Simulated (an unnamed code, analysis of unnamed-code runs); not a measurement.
## Can an added electron hop between Fe atoms in FeSO4 (Cmcm)?

Aim: the energy barrier that a trapped electron meets when it moves from one Fe atom to another one nearby in FeSO4 (Cmcm). The model is a cell of 96 host atoms.

Main program and level: unnamed code; plane-wave PAW DFT, PBEsol+U; relaxation of all atoms of a supercell at fixed charge in a uniform background; PAW set soft_1.

### Step 1. Starting point

The cell holds 96 atoms: 16 Fe, 16 S and 64 O. Cell: a = 11.659 Å, b = 11.659 Å, c = 11.659 Å, α = 126.3°, β = 92.7°, γ = 111.1°. It derives from FeSO4 (space group Cmcm). Nearest the centre at fractional (0.375, 0.375, 0.500): O43 at 1.45 Å, O52 at 1.45 Å, Fe6 at 1.65 Å, Fe11 at 1.65 Å, O77 at 2.35 Å, O83 at 2.35 Å, S21 at 2.80 Å, O92 at 2.87 Å.

Hubbard terms: Fe d 5.0 eV. They were chosen, not fitted, to curb self-interaction in the shells named, the trial site's among them. The two sites are Fe6 and Fe11. The cell's shortest repeat is 10.5 Å. The host's moments were started ferromagnetic, high spin; both sites carry the same spin direction.

### Step 2. The cell without the carrier

The neutral cell is relaxed first, from small random displacements, so that bond lengths and moments with the carrier can be set beside those of a relaxed cell without it.

The input, neutral.relax/input.yaml:

```yaml
crystal:
  lattice:
    - [-5.26204169, 8.04639496, 6.59576939]
    - [5.26204169, -8.04639496, 6.59576939]
    - [5.26204169, 8.04639496, -6.59576939]
  atoms:
    - { symbol: Fe, position: [0.0, 0.0, 0.5], spin: 4.0 }
    - { symbol: Fe, position: [0.0, 0.5, 0.0], spin: 4.0 }
[... 1 atom line left out ...]
    - { symbol: Fe, position: [0.25, 0.75, 0.5], spin: 4.0 }
[... 1 atom line left out ...]
    - { symbol: Fe, position: [0.5, 0.5, 0.5], spin: 4.0 }
    - { symbol: Fe, position: [0.75, 0.25, 0.5], spin: 4.0 }
    - { symbol: Fe, position: [0.75, 0.75, 0.0], spin: 4.0 }
    - { symbol: Fe, position: [0.0, 0.0, 0.0], spin: 4.0 }
    - { symbol: Fe, position: [0.0, 0.5, 0.5], spin: 4.0 }
    - { symbol: Fe, position: [0.25, 0.25, 0.5], spin: 4.0 }
[... 2 atom lines left out ...]
    - { symbol: Fe, position: [0.5, 0.5, 0.0], spin: 4.0 }
[... 1 atom line left out ...]
    - { symbol: Fe, position: [0.75, 0.75, 0.5], spin: 4.0 }
[... 2 atom lines left out ...]
    - { symbol: S, position: [0.299166, 0.125, 0.174166] }
    - { symbol: S, position: [0.299166, 0.625, 0.674166] }
    - { symbol: S, position: [0.549166, 0.375, 0.674166] }
[... 3 atom lines left out ...]
    - { symbol: S, position: [0.200834, 0.375, 0.825834] }
    - { symbol: S, position: [0.200834, 0.875, 0.325834] }
[... 1 atom line left out ...]
    - { symbol: S, position: [0.450834, 0.625, 0.325834] }
    - { symbol: S, position: [0.700834, 0.375, 0.325834] }
    - { symbol: S, position: [0.700834, 0.875, 0.825834] }
    - { symbol: S, position: [0.950834, 0.125, 0.325834] }
[... 1 atom line left out ...]
    - { symbol: O, position: [0.146385, 0.258551, 0.654937] }
[... 4 atom lines left out ...]
    - { symbol: O, position: [0.646385, 0.758551, 0.654937] }
[... 2 atom lines left out ...]
    - { symbol: O, position: [0.103615, 0.491449, 0.345063] }
[... 1 atom line left out ...]
    - { symbol: O, position: [0.353615, 0.241449, 0.345063] }
    - { symbol: O, position: [0.353615, 0.741449, 0.845063] }
    - { symbol: O, position: [0.603615, 0.491449, 0.845063] }
[... 3 atom lines left out ...]
    - { symbol: O, position: [0.103615, 0.258551, 0.112166] }
[... 1 atom line left out ...]
    - { symbol: O, position: [0.353615, 0.008551, 0.112166] }
    - { symbol: O, position: [0.353615, 0.508551, 0.612166] }
    - { symbol: O, position: [0.603615, 0.258551, 0.612166] }
[... 4 atom lines left out ...]
    - { symbol: O, position: [0.146385, 0.991449, 0.387834] }
[... 2 atom lines left out ...]
    - { symbol: O, position: [0.646385, 0.491449, 0.387834] }
[... 3 atom lines left out ...]
    - { symbol: O, position: [0.094163, 0.218319, 0.375844] }
[... 1 atom line left out ...]
    - { symbol: O, position: [0.344163, 0.468319, 0.875844] }
    - { symbol: O, position: [0.344163, 0.968319, 0.375844] }
[... 1 atom line left out ...]
    - { symbol: O, position: [0.594163, 0.718319, 0.375844] }
[... 4 atom lines left out ...]
    - { symbol: O, position: [0.342475, 0.218319, 0.124156] }
    - { symbol: O, position: [0.342475, 0.718319, 0.624156] }
    - { symbol: O, position: [0.592475, 0.468319, 0.624156] }
[... 3 atom lines left out ...]
    - { symbol: O, position: [0.155837, 0.031681, 0.124156] }
    - { symbol: O, position: [0.155837, 0.531681, 0.624156] }
    - { symbol: O, position: [0.405837, 0.281681, 0.624156] }
[... 8 atom lines left out ...]
    - { symbol: O, position: [0.407525, 0.531681, 0.375844] }
    - { symbol: O, position: [0.657525, 0.281681, 0.375844] }
    - { symbol: O, position: [0.657525, 0.781681, 0.875844] }
    - { symbol: O, position: [0.907525, 0.031681, 0.375844] }
    - { symbol: O, position: [0.907525, 0.531681, 0.875844] }
basis:
  ecutwfc: 420
  xc_grid: 2
hamiltonian:
  xc: pbesol
  hubbard:
    sites: [{ species: Fe, l: d, u_eff: 5.0 }]
    projectors: ortho-atomic
  pseudopotentials: { kind: paw, paw: { folder: soft_1 }, xc_functional: pbe }
kpoints:
  mp_grid: { grid: [1, 1, 1] }
magnetization:
  spin_polarized: true
  initial_magnetization: 64
  spin_locking: { lock_magnetization: hard }
scf:
  occupations: { method: fermi_dirac, width: 0.01 }
  max_iter: 120
  lower_state_search: "off"
output:
  forces: true
relax:
  f_tol: 0.02
  max_steps: 70
  random_displacement: { amplitude: 0.04, seed: 8917 }
checkpoint:
  write: "../neutral.relax.run"
  compress: false
  write_wavefunctions: true
  write_every: 100000
```

Launch:

```
$ dft run input.yaml --threads 32 --pin off --max-ram 84787MiB --backend cuda --events-out ev --progress --plain --runs-dir out --max-vram 78GiB
```

Numbers of over 12 decimals in the logs are rounded to 6 here.

Output:

```text
[... repeated set-up lines and file paths are left out, and long positions are rounded to six places ...]
Engine: dft, aarch64-unknown-linux-gnu
Pseudopotentials: kind: paw
Pseudopotential: Fe, paw, valence charge 16, recommended cutoff 420 eV (normal), soft_1/Fe.paw
Pseudopotential: S, paw, valence charge 6, recommended cutoff 420 eV (normal), soft_1/S.paw
Pseudopotential: O, paw, valence charge 6, recommended cutoff 420 eV (normal), soft_1/O.paw
Functional definition: PBEsol
  exchange = pbesol_x
  correlation = pbesol_c
[...]
Crystal: 96 atoms, lattice volume = 1117.072 Å³
Basis set: ecut = 420 eV, 21925 PW (Γ), exchange–correlation on 160×160×160 points (8 copies of the dense FFT grid, shifted against one another)
Bands: 496, of which v1, the nominal top of the filled ones, is band 368 counted from 1 (367 counted from 0)
Symmetry: 1 space group operations
k-points: 1
Non-local potential: Fe, projectors of the file, l = 0: 3, l = 1: 2, l = 2: 3, l = 3: 1
Non-local potential: S, projectors of the file, l = 0: 2, l = 1: 2, l = 2: 1
Non-local potential: O, projectors of the file, l = 0: 2, l = 1: 2, l = 2: 1
PAW form: soft (Blöchl's): semilocal exchange-correlation on the pseudo side does not see the compensation charge
PAW frozen core: Fe, regenerated for the run's functional, and the local potential with it (the file was generated under x = pbe(κ = 0.804, μ = 0.219515), c = pbe(β = 0.066725))
[...]
E_band       = -8053.484829
  E_kinetic    = 17824.695990
  E_local      = -79928.820322  (includes V_loc(G=0)·N_el)
  E_nonlocal   = 8722.255476
  E_hartree    = 31540.747463
  E_xc         = -7626.107987
  E_vxc        = -9310.032921  (∫ρ·V_xc dr)
  E_hubbard    = 9.736700  (on-site DFT+U / exact-exchange correction)
  E_vhub       = -228.717771  (the Hubbard potential's part of the band-sum identity)
  E_paw        = -41223.006745  (= ΣΔE_a)
  E_vpaw       = -8214.396907  (= ΣTr[D̂ρ^β])
  E_aug_tail   = 0.034187  (compensation charges beyond the density's cutoff)
  E_ewald      = -50504.774331
  E_core_change = 6.116848  (= ΣΔE_core)
  E_smearing   = -0.000000  (= −TS)
  E_closure    = 0.000000  (closes the sum)
  Σ components = -121179.122722   (vs F -121179.122722, Δ=0.00e0)
--- Forces (eV/Å), atoms counted from 1 ---
  atom   1  Fe     0.00074825    -0.00040466    -0.00033929
  atom   2  Fe    -0.00092708     0.00029443    -0.00056188
  [... 3 atoms left out ...]
  atom   6  Fe    -0.00255886     0.00019135    -0.00035180
  [... 90 more lines of this table ...]
  max |Σ_I F_I| component: 4.75e-5 eV/Å
--- Band table (eV) ---
  k-point 0 ↑: bands = ["-82.0500", "-82.0495", "-82.0494", "-82.0491", "-82.0491", "-82.0490", "-82.0490", "-82.0490", "-82.0490", [... rest cut ...]
  k-point 0 ↓: bands = ["-77.7820", "-77.7816", "-77.7814", "-77.7812", "-77.7812", "-77.7811", "-77.7810", "-77.7810", "-77.7808", [... rest cut ...]
Occupation matrices written to <dir>
--- Relaxed structure (5 steps of the walk, 5 accepted, 0 SCFs on fresh bases) ---
  F+E_penalty+E_count = -121179.12272151 eV   max|allowed force component| = 3.678e-3 eV/Å
  atoms:
    - { symbol: Fe, position: [1.1212737623750302e-5, 7.918472957688105e-5, 0.499909] }
    - { symbol: Fe, position: [-2.9956965869049057e-7, 0.500118, -0.000107] }
    [... 3 atoms left out ...]
    - { symbol: Fe, position: [0.499992, 0.500170, 0.500030] }
  [... 90 more lines of this table ...]
[key lines of the parts left out:]
SCF converged after 9 iterations
Magnetization: 64.0000 μB (400.0000 up, 336.0000 down)
Free energy (F): -121179.122722 eV
Fermi energy:    7.843901 (↑ 7.941258, ↓ 7.716153) eV
```

It took 9.4 s on 1 × NVIDIA GB200 with 32 threads of Arm Neoverse V2, shared host; peak memory 1.7 GiB.

The largest displacement from an ideal site is 0.008 Å.

### Step 3. The electron on the first site

The nearest neighbour or neighbours of the site start displaced and the site's starting moment is changed by the carrier's spin, since a carrier doesn't trap itself in the undistorted lattice.

The input, A.relax/input.yaml:

```yaml
crystal:
  lattice:
    - [-5.26204169, 8.04639496, 6.59576939]
    - [5.26204169, -8.04639496, 6.59576939]
    - [5.26204169, 8.04639496, -6.59576939]
  atoms:
    - { symbol: Fe, position: [1.1e-05, 7.9e-05, 0.499909], spin: 4.0 }
    - { symbol: Fe, position: [0.0, 0.500118, -0.000107], spin: 4.0 }
[... 3 atom lines left out ...]
    - { symbol: Fe, position: [0.499992, 0.50017, 0.50003], spin: 3.0 }
    - { symbol: Fe, position: [0.750031, 0.250105, 0.499918], spin: 4.0 }
    - { symbol: Fe, position: [0.750098, 0.750079, 1.1e-05], spin: 4.0 }
    - { symbol: Fe, position: [7.9e-05, 0.000144, -6.9e-05], spin: 4.0 }
    - { symbol: Fe, position: [4.1e-05, 0.500093, 0.499891], spin: 4.0 }
    - { symbol: Fe, position: [0.250064, 0.250178, 0.500031], spin: 4.0 }
[... 1 atom line left out ...]
    - { symbol: Fe, position: [0.499978, 0.000124, 0.499949], spin: 4.0 }
    - { symbol: Fe, position: [0.500017, 0.500095, -5.6e-05], spin: 4.0 }
[... 1 atom line left out ...]
    - { symbol: Fe, position: [0.749991, 0.750087, 0.499967], spin: 4.0 }
[... 2 atom lines left out ...]
    - { symbol: S, position: [0.299531, 0.125137, 0.174455] }
    - { symbol: S, position: [0.299536, 0.625178, 0.674425] }
    - { symbol: S, position: [0.549487, 0.375051, 0.674428] }
[... 3 atom lines left out ...]
    - { symbol: S, position: [0.200573, 0.375112, 0.825411] }
    - { symbol: S, position: [0.200511, 0.875064, 0.325396] }
[... 1 atom line left out ...]
    - { symbol: S, position: [0.450503, 0.625041, 0.325432] }
    - { symbol: S, position: [0.700518, 0.375086, 0.325483] }
    - { symbol: S, position: [0.70059, 0.87505, 0.825491] }
    - { symbol: S, position: [0.950619, 0.125105, 0.325424] }
[... 1 atom line left out ...]
    - { symbol: O, position: [0.146033, 0.258865, 0.65466] }
[... 4 atom lines left out ...]
    - { symbol: O, position: [0.653903, 0.772891, 0.663263] }
[... 2 atom lines left out ...]
    - { symbol: O, position: [0.103978, 0.491413, 0.34511] }
[... 1 atom line left out ...]
    - { symbol: O, position: [0.346084, 0.227293, 0.336672] }
    - { symbol: O, position: [0.353981, 0.741528, 0.84518] }
    - { symbol: O, position: [0.603991, 0.4913, 0.845169] }
[... 3 atom lines left out ...]
    - { symbol: O, position: [0.104076, 0.25892, 0.112684] }
[... 1 atom line left out ...]
    - { symbol: O, position: [0.354062, 0.008926, 0.112835] }
    - { symbol: O, position: [0.346211, 0.509638, 0.619121] }
    - { symbol: O, position: [0.603998, 0.258809, 0.612648] }
[... 4 atom lines left out ...]
    - { symbol: O, position: [0.146064, 0.991357, 0.387233] }
[... 2 atom lines left out ...]
    - { symbol: O, position: [0.653885, 0.490658, 0.380953] }
[... 3 atom lines left out ...]
    - { symbol: O, position: [0.093835, 0.218442, 0.375303] }
[... 1 atom line left out ...]
    - { symbol: O, position: [0.343792, 0.468382, 0.875242] }
    - { symbol: O, position: [0.34373, 0.968346, 0.375253] }
[... 1 atom line left out ...]
    - { symbol: O, position: [0.593725, 0.718301, 0.375299] }
[... 4 atom lines left out ...]
    - { symbol: O, position: [0.342993, 0.218351, 0.124456] }
    - { symbol: O, position: [0.342975, 0.718366, 0.624397] }
    - { symbol: O, position: [0.598264, 0.466454, 0.631778] }
[... 3 atom lines left out ...]
    - { symbol: O, position: [0.15631, 0.031766, 0.124492] }
    - { symbol: O, position: [0.15632, 0.53179, 0.624481] }
    - { symbol: O, position: [0.406271, 0.281676, 0.624527] }
[... 8 atom lines left out ...]
    - { symbol: O, position: [0.401651, 0.533481, 0.36792] }
    - { symbol: O, position: [0.657064, 0.281689, 0.375303] }
    - { symbol: O, position: [0.657237, 0.781749, 0.875413] }
    - { symbol: O, position: [0.90718, 0.031742, 0.375277] }
    - { symbol: O, position: [0.907062, 0.531639, 0.875171] }
total_charge: -1
basis:
  ecutwfc: 420
  xc_grid: 2
hamiltonian:
  xc: pbesol
  hubbard:
    sites: [{ species: Fe, l: d, u_eff: 5.0 }]
    projectors: ortho-atomic
  pseudopotentials: { kind: paw, paw: { folder: soft_1 }, xc_functional: pbe }
kpoints:
  mp_grid: { grid: [1, 1, 1] }
magnetization:
  spin_polarized: true
  initial_magnetization: 63
  spin_locking: { lock_magnetization: hard }
scf:
  occupations: { method: fermi_dirac, width: 0.01 }
  max_iter: 120
  lower_state_search: "off"
output:
  forces: true
relax:
  f_tol: 0.015
  max_steps: 70
  escape_saddle: false
checkpoint:
  write: "../A.relax.run"
  compress: false
  write_wavefunctions: true
  write_every: 100000
```

Output:

```text
[...]
Crystal: 96 atoms, lattice volume = 1117.072 Å³
Basis set: ecut = 420 eV, 21925 PW (Γ), exchange–correlation on 160×160×160 points (8 copies of the dense FFT grid, shifted against one another)
Bands: 496, of which v1, the nominal top of the filled ones, is band 369 counted from 1 (368 counted from 0)
Symmetry: 1 space group operations
[...]
k-points: 1
[...]
Starting moments: Σ|m| = 63 μB on 16 of 96 sites
[...]
SCF iter   1: F=—  HF=-121285.319627 eV  |Δ(HF+E_count)|=         —  Δρ=3.12e-1 (↑7.40e-2 ↓3.12e-1)  dr2=1.90e3  dr2_m=1.83e2  M=63.000 μB ∫|m|=63.018 μB  Hψ=4385
[...]
spin=Collinear: Kerker preconditioning applied to the charge; magnetization (m = ρ↑ − ρ↓) channel mixes plain (no charge-response kernel on spin).
SCF iter   2: F=—  HF=-121178.408275 eV  |Δ(HF+E_count)|=    1.07e2  Δρ=9.87e-2 (↑5.45e-2 ↓9.87e-2)  dr2=1.80e2  dr2_m=1.69e1  M=63.000 μB ∫|m|=63.658 μB  Hψ=2440
[...]
SCF 1 converged in 57 iterations: F = -121168.552973 eV  dr2 = 1.27e-6
[...]
relax step   1: F+E_penalty+E_count = -121168.55297252 eV  Δ(F+E_penalty+E_count) = +0.000e0 eV  max|allowed force component| = 3.771e0 eV/Å  Δτ_max = 0.0000 Å  (57 SCF iters, dr2 threshold 5.63e-6 eV, accepted)
[...]
relax step   2: F+E_penalty+E_count = -121169.12615143 eV  Δ(F+E_penalty+E_count) = -5.732e-1 eV  max|allowed force component| = 1.838e0 eV/Å  Δτ_max = 0.0282 Å  (5 SCF iters, dr2 threshold 1.00e-4 eV, accepted)
relax step   3: F+E_penalty+E_count = -121168.73680702 eV  Δ(F+E_penalty+E_count) = +3.893e-1 eV  max|allowed force component| = 2.131e0 eV/Å  Δτ_max = 0.2000 Å  (30 SCF iters, dr2 threshold 1.00e-4 eV, rejected (line search))
relax step   4: F+E_penalty+E_count = -121169.21811172 eV  Δ(F+E_penalty+E_count) = -9.196e-2 eV  max|allowed force component| = 7.914e-1 eV/Å  Δτ_max = 0.1000 Å  (50 SCF iters, accepted)
relax step   5: F+E_penalty+E_count = -121169.30759642 eV  Δ(F+E_penalty+E_count) = -8.948e-2 eV  max|allowed force component| = 5.785e-1 eV/Å  Δτ_max = 0.1000 Å  (17 SCF iters, dr2 threshold 1.00e-4 eV, accepted)
relax step   6: F+E_penalty+E_count = -121169.45710976 eV  Δ(F+E_penalty+E_count) = -1.495e-1 eV  max|allowed force component| = 2.871e-1 eV/Å  Δτ_max = 0.1011 Å  (15 SCF iters, dr2 threshold 6.21e-5 eV, accepted)
relax step   7: F+E_penalty+E_count = -121169.47786560 eV  Δ(F+E_penalty+E_count) = -2.076e-2 eV  max|allowed force component| = 1.230e-1 eV/Å  Δτ_max = 0.0247 Å  (9 SCF iters, dr2 threshold 2.03e-5 eV, accepted)
relax step   8: F+E_penalty+E_count = -121169.48254174 eV  Δ(F+E_penalty+E_count) = -4.676e-3 eV  max|allowed force component| = 3.110e-2 eV/Å  Δτ_max = 0.0076 Å  (7 SCF iters, dr2 threshold 2.78e-6 eV, accepted)
relax step   9: F+E_penalty+E_count = -121169.48355663 eV  Δ(F+E_penalty+E_count) = -1.015e-3 eV  max|allowed force component| = 2.088e-2 eV/Å  Δτ_max = 0.0059 Å  (14 SCF iters, accepted)
[...]
SCF iter   4: F=—  HF=-121169.483786 eV  |Δ(HF+E_count)|=   6.50e-3  Δρ=8.49e-6 (↑5.74e-6 ↓8.49e-6)  dr2=1.09e-6  dr2_m=9.71e-8  M=63.000 μB ∫|m|=63.143 μB  Hψ=1387
SCF iter   5: F=—  HF=-121169.483787 eV  |Δ(HF+E_count)|=   9.02e-7  Δρ=4.85e-6 (↑3.51e-6 ↓4.85e-6)  dr2=3.74e-7  dr2_m=4.38e-8  M=63.000 μB ∫|m|=63.143 μB  Hψ=1525
[...]
SCF iter   7: F=—  HF=-121169.483788 eV  |Δ(HF+E_count)|=   3.38e-7  Δρ=3.61e-6 (↑2.35e-6 ↓3.61e-6)  dr2=1.66e-7  dr2_m=2.27e-8  M=63.000 μB ∫|m|=63.143 μB  Hψ=1530
[...]
SCF iter   9: F=-121169.483789 eV  HF=-121169.483789 eV  |Δ(HF+E_count)|=   4.46e-7  Δρ=2.43e-6 (↑1.52e-6 ↓2.43e-6)  dr2=7.54e-8  dr2_m=1.10e-8  M=63.000 μB ∫|m|=63.143 μB  Hψ=3690
SCF 10 converged in 9 iterations: F = -121169.483789 eV  dr2 = 7.54e-8
relax step  10: F+E_penalty+E_count = -121169.48378853 eV  Δ(F+E_penalty+E_count) = -2.319e-4 eV  max|allowed force component| = 7.657e-3 eV/Å  Δτ_max = 0.0038 Å  (9 SCF iters, accepted)
[...]
NSCF: frozen V_eff on 1 k-points
[...]
SCF converged after 9 iterations
[...]
Magnetization: 63.0000 μB (400.0000 up, 337.0000 down)
Absolute magnetization: 63.1429 μB (∫|ρ↑−ρ↓|, with the PAW one-centre terms)
[...]
Per-site moments (μB) at R_I (Å): [(3.430845, 0.842353), (3.436544, 0.845404), (3.430933, 0.842135), [... 7 left out ...]
Free energy (F): -121169.483789 eV
[...]
Internal energy: -121169.483789 eV  (E = F + TS)
E sigma→0 (E₀):  -121169.483789 eV
Fermi energy:    9.476407 (↑ 8.889402, ↓ 9.476407) eV
[...]
--- Forces (eV/Å), atoms counted from 1 ---
  atom   1  Fe    -0.00001308    -0.00024820    -0.00012338
  atom   2  Fe    -0.00019663    -0.00017325     0.00032137
  [... 3 atoms left out ...]
  atom   6  Fe    -0.00008261     0.00009761     0.00034432
  [... 90 more lines of this table ...]
  max |Σ_I F_I| component: 1.03e-5 eV/Å
--- Band table (eV) ---
[...]
Occupation matrices written to <dir>
--- Relaxed structure (10 steps of the walk, 9 accepted, 0 SCFs on fresh bases) ---
  F+E_penalty+E_count = -121169.48378853 eV   max|allowed force component| = 7.657e-3 eV/Å
  atoms:
    - { symbol: Fe, position: [3.4088233288848135e-5, 8.295391218551829e-5, 0.499919] }
    - { symbol: Fe, position: [2.946364323519468e-5, 0.500078, -7.597740496936845e-5] }
    [... 3 atoms left out ...]
    - { symbol: Fe, position: [0.500024, 0.500074, 0.499913] }
  [... 90 more lines of this table ...]
```

Run time: 21 s. Hardware: 1 × NVIDIA GB200 with 32 threads; peak memory 1.8 GiB; 75 s of CPU time.

Step by step:

```tsv
step	energy less that of the first step (eV)	largest force component (eV/Å)
1	0.0000	3.7709
2	-0.5732	1.8377
3	-0.1838	2.1312
4	-0.6651	0.7914
5	-0.7546	0.5785
6	-0.9041	0.2871
7	-0.9249	0.1230
8	-0.9296	0.0311
9	-0.9306	0.0209
10	-0.9308	0.0077
```

Relaxation step 3 was tried and not accepted.

The atoms that moved most (Å):

```tsv
atom	dx	dy	dz	length
O60	0.005	-0.052	0.032	0.062
O53	-0.005	0.051	-0.032	0.061
O45	0.005	0.051	-0.031	0.060
O36	-0.006	-0.051	0.032	0.060
O71	-0.046	0.024	0.030	0.060
O82	0.046	-0.024	-0.031	0.060
O72	0.046	0.024	0.030	0.060
O81	-0.045	-0.024	-0.030	0.059
```

The moves above count from the input, in which the site's nearest neighbours were already displaced; the distances below compare with the cell without the carrier.

Distances from Fe6 without and with the electron:

```tsv
atom	without (Å)	with (Å)
O77	2.05	2.14
O92	2.05	2.14
O38	2.19	2.30
O52	2.19	2.30
O43	2.19	2.30
O61	2.19	2.30
```

The largest changes of the moments are -0.80 μB on Fe6, -0.03 μB on Fe9 and -0.03 μB on Fe10. The largest part sits on the chosen site.

(Continued in part 2 of 2.)

[Logs are printed without paths, hosts, clocks, repeated set-up lines and the standing remarks that a program may print on its own settings, such as how far it seeks lower states.]

[Hosts, paths, dates, database ids (printed as entryN), source tags and the programs' standing remarks are cut or masked in the printed files.]
